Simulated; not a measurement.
# Charge state +1 of Te_O in SnO2 (P4_2/mnm), part 2 of 2

How does the lattice of SnO2 (P4_2/mnm) respond to Te_O at charge +1, and which states lie at the filling edge? The model is a cell of 72 host atoms with 1 O taken out and 1 Te put in.

Plane-wave PAW DFT, r2SCAN; relaxation and single points of a defect supercell at fixed charge in a uniform background.

So far: Set-up; Relaxing the atoms, r2SCAN.

### Step 2. Relaxing the atoms, r2SCAN (continued)

Level of this step: plane-wave PAW DFT, r2SCAN; relaxation of all atoms of a defect supercell at fixed charge in a uniform background; PAW set soft_1.

The steps of the relaxation:

| step | energy less that of the first step (eV) | largest force component (eV/Å) |
| --- | --- | --- |
| 1 | 0.0000 | 18.6087 |
| 2 | -8.5410 | 7.4763 |
| 3 | -12.1464 | 2.0365 |
| 4 | -13.1080 | 0.7530 |
| 5 | -13.2309 | 0.3024 |
| 6 | -13.3065 | 0.3831 |
| 7 | -13.3500 | 0.3108 |
| 8 | -13.3847 | 0.2257 |
| 9 | -13.4033 | 0.1372 |
| 10 | -13.4171 | 0.2369 |
| 11 | -13.4829 | 0.5253 |
| 12 | -13.6311 | 0.5813 |
| 13 | -13.7231 | 0.7801 |
| 14 | -13.6871 | 0.8875 |
| 15 | -13.7884 | 0.3813 |
| 16 | -13.8013 | 0.3360 |
| 17 | -13.8099 | 0.0478 |
| 18 | -13.8104 | 0.0449 |
| 19 | -13.8102 | 0.0601 |
| 20 | -13.8108 | 0.0203 |
| 21 | -13.8108 | 0.0048 |

Relaxation steps 14, 19 were tried and not accepted.

The atoms that moved most (Å, from the sites as typed, ahead of the random displacement, the mean shift of all atoms taken out):

| atom | dx | dy | dz | length |
| --- | --- | --- | --- | --- |
| Sn25 | 0.287 | 1.134 | -0.006 | 1.170 |
| Te28 | -0.797 | 0.002 | 0.038 | 0.798 |
| O36 | 0.058 | 0.192 | 0.250 | 0.320 |
| O10 | -0.159 | -0.272 | -0.003 | 0.316 |
| O30 | 0.076 | 0.171 | -0.248 | 0.311 |
| O12 | 0.085 | -0.201 | 0.010 | 0.219 |
| O18 | 0.080 | -0.190 | -0.018 | 0.207 |
| Sn44 | 0.163 | 0.050 | -0.089 | 0.192 |

The largest force component ends at 0.0048 eV/Å, within the tolerance of 0.02 eV/Å. The energy fell by 13.81 eV, counted from the randomly displaced start.

Neighbours of Te28 at the end:

| atom | distance (Å) |
| --- | --- |
| O35 | 2.352 |
| O29 | 2.498 |
| Sn25 | 2.615 |
| Sn68 | 2.656 |
| Sn62 | 2.698 |
| O9 | 2.845 |
| O18 | 3.018 |
| O12 | 3.073 |

### Step 3. Levels and charges at this geometry

The relaxed structure is kept and the sampling changed to a 2×2×2 shifted mesh. This run also reports how far each state near the gap is spread, and the spin density at the nuclei.

The sampling is now a 2×2×2 shifted mesh.

qp1_M1.point/input.yaml

```yaml
crystal:
  checkpoint: "../qp1_M1.relax.run"
  host: checkpoint
total_charge: 1
basis:
  ecutwfc: 500
  xc_grid: 2
hamiltonian:
  xc: r2scan
  pseudopotentials: { kind: paw, paw: { folder: soft_1 } }
kpoints:
  mp_grid: { grid: [2, 2, 2], shift: [0.5, 0.5, 0.5] }
magnetization:
  spin_polarized: true
  initial_magnetization: 1
  spin_locking: { lock_magnetization: hard }
scf:
  occupations: { method: fermi_dirac, width: 0.01 }
  max_iter: 60
output:
  forces: true
  eigenvalues: true
  charged_corrections:
    epsilon: [4.6, 4.6, 4.91]
    static_epsilon: [13.48, 13.48, 10.42]
    defect_position: [0.402971, 0.597029, 0.5]
  eigenstates: { localisation: true }
  populations: true
  efg: {}
checkpoint:
  read: "../qp1_M1.relax.run"
  write: "../qp1_M1.point.run"
  compress: false
  write_wavefunctions: false
  write_every: 100000
```

On the command line:

```sh
$ dft run input.yaml --threads 4 --pin off --max-ram 15073MiB --backend cpu --events-out ev --progress --plain --runs-dir out
```

Numbers of over 12 decimals in the logs are rounded to 6 here.

The log of the run:

```text
[...]
crystal.checkpoint: the structure is that of <dir>, a `relax` run, at its step 21: its result, under r2scan at a charge of 1 e; 72 atoms read, 0 with a starting moment; crystal.structure_sha256 for this input is
Sn, Te: output.efg is read without spin–orbit coupling, which moves field gradients at and beside such atoms by some per cent and up to a factor of two; PAW files take it under magnetization.noncollinear and magnetization.spin_orbit
[...]
Crystal: 72 atoms, lattice volume = 869.415 Å³
Basis set: ecut = 500 eV, 22119 PW (Γ), exchange–correlation on 144×144×144 points (8 copies of the dense FFT grid, shifted against one another)
Bands: 389, of which v1, the nominal top of the filled ones, is band 317 counted from 1 (316 counted from 0)
Symmetry: 1 space group operations
[...]
k-points: 4 of 8 (time reversal used)
[...]
Stability of the state it starts from, as read at its close in the collinear treatment: not read, because the mixer in use, unlike msr1, does not test its closes by its own steps (another_mixer); its run was given moments
Starting moments: Σ|m| = 1 μB on 72 of 72 sites; this step starts from the density that it was given
[...]
SCF iter   8: F=-178662.059579 eV  HF=-178662.059579 eV  |F-HF|=1.05e-8  |Δ(HF+E_count)|=   6.38e-8  Δρ=1.43e-6 (↑1.43e-6 ↓1.40e-6)  dr2=4.41e-8  dr2_τ=5.01e-10  dr2_m=1.51e-10  M=1.000 μB ∫|m|=1.177 μB  ethr=1.58e-11  ⟨swp⟩=8.5  Hψ=12284  notcnv=0
SCF 1 converged in 8 iterations: F = -178662.059579 eV  dr2 = 4.41e-8
[...]
this state was not tested for a lower state beside it, because the mixer in use, unlike msr1, does not test its closes by its own steps (another_mixer; see scf.mixing.algorithm and scf.lower_state_search)
SCF converged after 8 iterations
Magnetization: 1.0000 μB (317.0000 up, 316.0000 down)
Absolute magnetization: 1.1865 μB (∫|ρ↑−ρ↓|, with the PAW one-centre terms)
[...]
Per-site moments (μB) at R_I (Å): [(-3.756445964505683e-5, 0.846479), (0.000139195, 0.842019), (-9.070820090003173e-5, 0.847720), [... 69 left out ...]
Free energy (F): -178662.059579 eV
[...]
Internal energy: -178662.059579 eV  (E = F + TS)
E sigma→0 (E₀):  -178662.059579 eV
Fermi energy:    11.051996 (↑ 11.462143, ↓ 11.050943) eV
[...]
--- Forces (eV/Å), atoms counted from 1 ---
  atom   1  Sn     0.00087451     0.00291948     0.00388879
  atom   2  Sn    -0.00124831     0.00111969    -0.00425370
  [... 9 atoms left out ...]
  atom  12  O     -0.00618302    -0.01944687     0.00315745
  [... 5 atoms left out ...]
  atom  18  O      0.00438607     0.01469541    -0.00134762
  [... 6 atoms left out ...]
  atom  25  Sn    -0.00188642     0.01566155     0.00910880
  [... 2 atoms left out ...]
  atom  28  Te     0.00192213    -0.00092766    -0.02723316
  [... 6 atoms left out ...]
  atom  35  O     -0.00187668    -0.00661590    -0.01123911
  [... 9 atoms left out ...]
  atom  45  O     -0.00526754     0.00438125     0.01243620
  [... 16 atoms left out ...]
  atom  62  Sn    -0.01587708     0.01069838    -0.00661087
  [... 2 atoms left out ...]
  atom  65  O      0.00631874     0.00767866     0.00082287
  [... 2 atoms left out ...]
  atom  68  Sn     0.00693015    -0.01103304     0.01940871
  [... 2 atoms left out ...]
  atom  71  O     -0.00366906    -0.00084760    -0.00924177
  [... 1 atom left out ...]
  max |Σ_I F_I| component: 2.21e-3 eV/Å
--- PAW observables at the nuclei: V_zz in 10²¹ V/m², potentials from the cell's mean, atoms counted from 1 ---
  [... 22 lines on atoms farther from the defect left out ...]
  atom  12  O  V_zz =   -10.152147   η = 0.2341   by run symmetry: allowed
            electrostatic potential = -627.547998 V   contact ρ = 2156.005577 e/Å³   contact ρ_s (e/Å³): all electrons +0.001590, valence +0.012036
  [... 10 lines on atoms farther from the defect left out ...]
  atom  18  O  V_zz =    -9.732299   η = 0.2784   by run symmetry: allowed
[...]
atom  25  Sn V_zz =   +11.419088   η = 0.2074   by run symmetry: allowed
[...]
atom  28  Te V_zz =   +43.920412   η = 0.3041   by run symmetry: allowed
[...]
atom  35  O  V_zz =    -8.983686   η = 0.4365   by run symmetry: allowed
[...]
atom  45  O  V_zz =   -10.727632   η = 0.1423   by run symmetry: allowed
[...]
atom  62  Sn V_zz =    -9.428134   η = 0.1843   by run symmetry: allowed
[...]
atom  65  O  V_zz =   -10.180441   η = 0.0911   by run symmetry: allowed
[...]
atom  68  Sn V_zz =   -13.472872   η = 0.1119   by run symmetry: allowed
[...]
atom  71  O  V_zz =   -10.084613   η = 0.0489   by run symmetry: allowed
[...]
F Makov-Payne    = n/a  (the rows are of the electrons' constant alone; dft place-levels tells what screens the charge)
[...]
--- Band table (eV; the first three rows and the last of 8) ---
[...]
[... further k-points left out ...]
--- Löwdin populations: 72 sites ---
  site symbol       q [e]    m [muB]
     0     Sn     12.1380    -0.0002
     1     Sn     12.1259     0.0002
  [... 9 atoms left out ...]
    11      O      6.8656     0.0058
  [... 5 atoms left out ...]
    17      O      6.8668     0.0083
  [... 6 atoms left out ...]
    24     Sn     12.3797    -0.0112
  [... 2 atoms left out ...]
    27     Te     15.3879     0.4863
  [... 6 atoms left out ...]
    34      O      6.8419     0.1826
  [... 9 atoms left out ...]
    44      O      6.8506     0.0310
  [... 16 atoms left out ...]
    61     Sn     12.3961     0.0544
  [... 2 atoms left out ...]
    64      O      6.8576     0.0288
  [... 2 atoms left out ...]
    67     Sn     12.4216     0.0026
  [... 2 atoms left out ...]
    70      O      6.8621     0.0107
  [... 1 atom left out ...]
  spilling = 0.005092 (of n_electrons = 633.000000)
```

Run time: 7.7 min. Hardware: 4 threads of Arm Neoverse V1, shared host; peak memory 8.1 GiB.

Under r2SCAN at a 2×2×2 shifted mesh the largest force component on this structure is 0.03 eV/Å.

From eigenstates.tsv, first k-point; energies on the run's zero. The participation number counts the atoms that a state is spread over, of 72; bands count from 0.

| spin | band | energy (eV) | occupation | participation | largest share on | share |
| --- | --- | --- | --- | --- | --- | --- |
| down | 310 | 8.872 | 1.00 | 24.8 | O41 | 0.08 |
| down | 311 | 8.916 | 1.00 | 22.9 | O6 | 0.13 |
| down | 312 | 8.935 | 1.00 | 13.8 | O29 | 0.22 |
| down | 313 | 9.198 | 1.00 | 34.6 | O29 | 0.06 |
| down | 314 | 9.817 | 1.00 | 9.3 | Te28 | 0.26 |
| down | 315 | 10.613 | 1.00 | 7.9 | Te28 | 0.28 |
| down | 316 | 11.508 | 0.00 | 6.4 | Te28 | 0.34 |
| down | 317 | 12.347 | 0.00 | 62.4 | Te28 | 0.05 |
| down | 318 | 13.768 | 0.00 | 40.5 | Sn25 | 0.08 |
| down | 319 | 13.878 | 0.00 | 60.3 | Sn7 | 0.04 |
| down | 320 | 14.037 | 0.00 | 55.1 | Sn25 | 0.04 |
| up | 311 | 8.891 | 1.00 | 24.4 | O41 | 0.12 |
| up | 312 | 8.911 | 1.00 | 20.2 | O29 | 0.12 |
| up | 313 | 9.174 | 1.00 | 35.3 | O6 | 0.05 |
| up | 314 | 9.666 | 1.00 | 9.2 | Te28 | 0.26 |
| up | 315 | 10.416 | 1.00 | 7.9 | Te28 | 0.29 |
| up | 316 | 10.614 | 1.00 | 6.2 | Te28 | 0.34 |
| up | 317 | 12.306 | 0.00 | 66.1 | Te28 | 0.03 |
| up | 318 | 13.742 | 0.00 | 39.7 | Sn25 | 0.09 |
| up | 319 | 13.853 | 0.00 | 59.6 | Sn7 | 0.04 |
| up | 320 | 13.995 | 0.00 | 55.7 | Sn25 | 0.04 |
| up | 321 | 14.348 | 0.00 | 36.1 | Sn25 | 0.09 |

Under r2SCAN at the first k-point of a 2×2×2 shifted mesh, the highest filled state is spin up, spread over 6 of 72 atoms, and the lowest empty one, 0.89 eV above it, is spin down, spread over 6 of 72 atoms.

Valence electrons by atom (Löwdin), nearest atoms first, with the excess over far atoms of the same element, which can also hold differences between inequivalent host sites (the log counts sites from 0):

| atom | distance from the centre (Å) | electrons | excess |
| --- | --- | --- | --- |
| Te28 | 0.79 | 15.388 | - |
| Sn62 | 2.22 | 12.396 | 0.268 |
| Sn68 | 2.22 | 12.422 | 0.294 |
| O45 | 2.64 | 6.851 | -0.010 |
| Sn25 | 2.84 | 12.380 | 0.252 |
| O65 | 2.90 | 6.858 | -0.003 |
| O71 | 2.94 | 6.862 | 0.001 |
| O35 | 2.98 | 6.842 | -0.019 |

The largest moments in the atoms' spheres: Te28 0.19, O35 0.17, O29 0.08, O9 0.06, O45 0.03, O65 0.03 μB.

Isotropic hyperfine couplings from the contact spin densities (Fermi contact term with core polarisation, no dipolar part), the largest:

| atom | isotope | distance from the centre (Å) | contact spin density (e/Å³) | A (MHz) |
| --- | --- | --- | --- | --- |
| Te28 | 125Te | 0.79 | 20.2 | -4264.9 |
| Sn62 | 119Sn | 2.22 | 5.04 | -1251.0 |
| Sn25 | 119Sn | 2.84 | -1.17 | 291.3 |
| Sn43 | 119Sn | 4.67 | 0.673 | -167.1 |
| O35 | 17O | 2.98 | 0.925 | -83.1 |
| Sn55 | 119Sn | 4.83 | 0.329 | -81.6 |
| Sn32 | 119Sn | 4.27 | -0.278 | 69.1 |
| Sn19 | 119Sn | 3.82 | -0.208 | 51.6 |
| Sn26 | 119Sn | 4.26 | -0.170 | 42.2 |
| O45 | 17O | 2.64 | 0.406 | -36.5 |

From the caveats of place-levels on the r2SCAN run of this state at a 2×2×2 shifted mesh, each cut to its opening words:

- charge +1 (1 μB): it parts from the run at its places by a charge that spreads by about 1.8 Å along one vector (1.6 Å or more is wide), by the spins about the atoms, where the [...]
- charge +1 (1 μB): its alignment with the host at atomic sites is doubtful: the mean over the far sites moves by -0.1046 eV from their farther parts to their nearer, more than [...]
- charge +1 (1 μB): its displacements don't fall off away from the defect: farther atoms stand 0.061 Å off the host's places
- charge +1 (1 μB): flagged: stability check not made

### Step 4. Summary of results

| Property | Result |
| --- | --- |
| charge | +1 |
| total moment | 1.00 μB, locked in the input |
| energy gained in the first finished relaxation of this state as set up | 13.81 eV, from the randomly displaced start |
| largest displacement from the ideal sites | 1.17 Å |
| neighbours of Te28 | O 2.35, O 2.50, Sn 2.61, Sn 2.66, Sn 2.70, O 2.84 Å |
| correction by place-levels, image charge and alignment (r2SCAN) | 0.54 eV |
| move of Te28 off its site | 0.80 Å |
| highest filled state at the first k-point | spin up, spread over 6 of 72 atoms |
| lowest empty state at the first k-point | 0.89 eV above it, spin down, spread over 6 of 72 atoms |
| largest moment in an atom's sphere | 0.19 μB on Te28 |
| largest contact hyperfine coupling | -4265 MHz (125Te, Te28) |

**Reading.** At charge +1 the cell relaxes by 13.81 eV from its start (a figure that depends in part on that start) in its first finished relaxation; after the last one (r2SCAN) atoms stand up to 1.17 Å from the ideal sites; at the first k-point the highest filled state is spread over 6 of 72 atoms and the lowest empty one lies 0.89 eV above it. place-levels (r2SCAN) holds charge +1 at 1 μB, and puts (+1/0) at 1.57 eV above the valence top, with a gap of 1.80 eV. The energy fell by 13.811 eV from the randomly displaced start; against the sites as typed, Sn25 ends farthest off, by 1.17 Å, once the mean shift is taken out. Te28 ends 0.79 Å from where it was put, so the defect's name tells the start alone. Against a neutral run at the same places, place-levels reads the difference in charge as wide (1.83 Å where it is widest against the cell, wide from 1.65 Å); the carrier so read can be that of either run. Limits: r2SCAN makes the gap too small and tends to spread out bound carriers; spin–orbit coupling, which can matter with heavy atoms, is left out.

[Logs are printed without paths, hosts, clocks, repeated set-up lines and the standing remarks that a program may print on its own settings, such as how far it seeks lower states.]

[Hosts, paths, dates, database ids (printed as entryN), source tags and the programs' standing remarks are cut or masked in the printed files.]

[A defect's name tells the site on which it was built; relaxed atoms can leave that site.]

[For some hosts the program warned that the k-mesh of the response run may be too coarse for force constants and the static dielectric constant; such warnings are not shown here.]
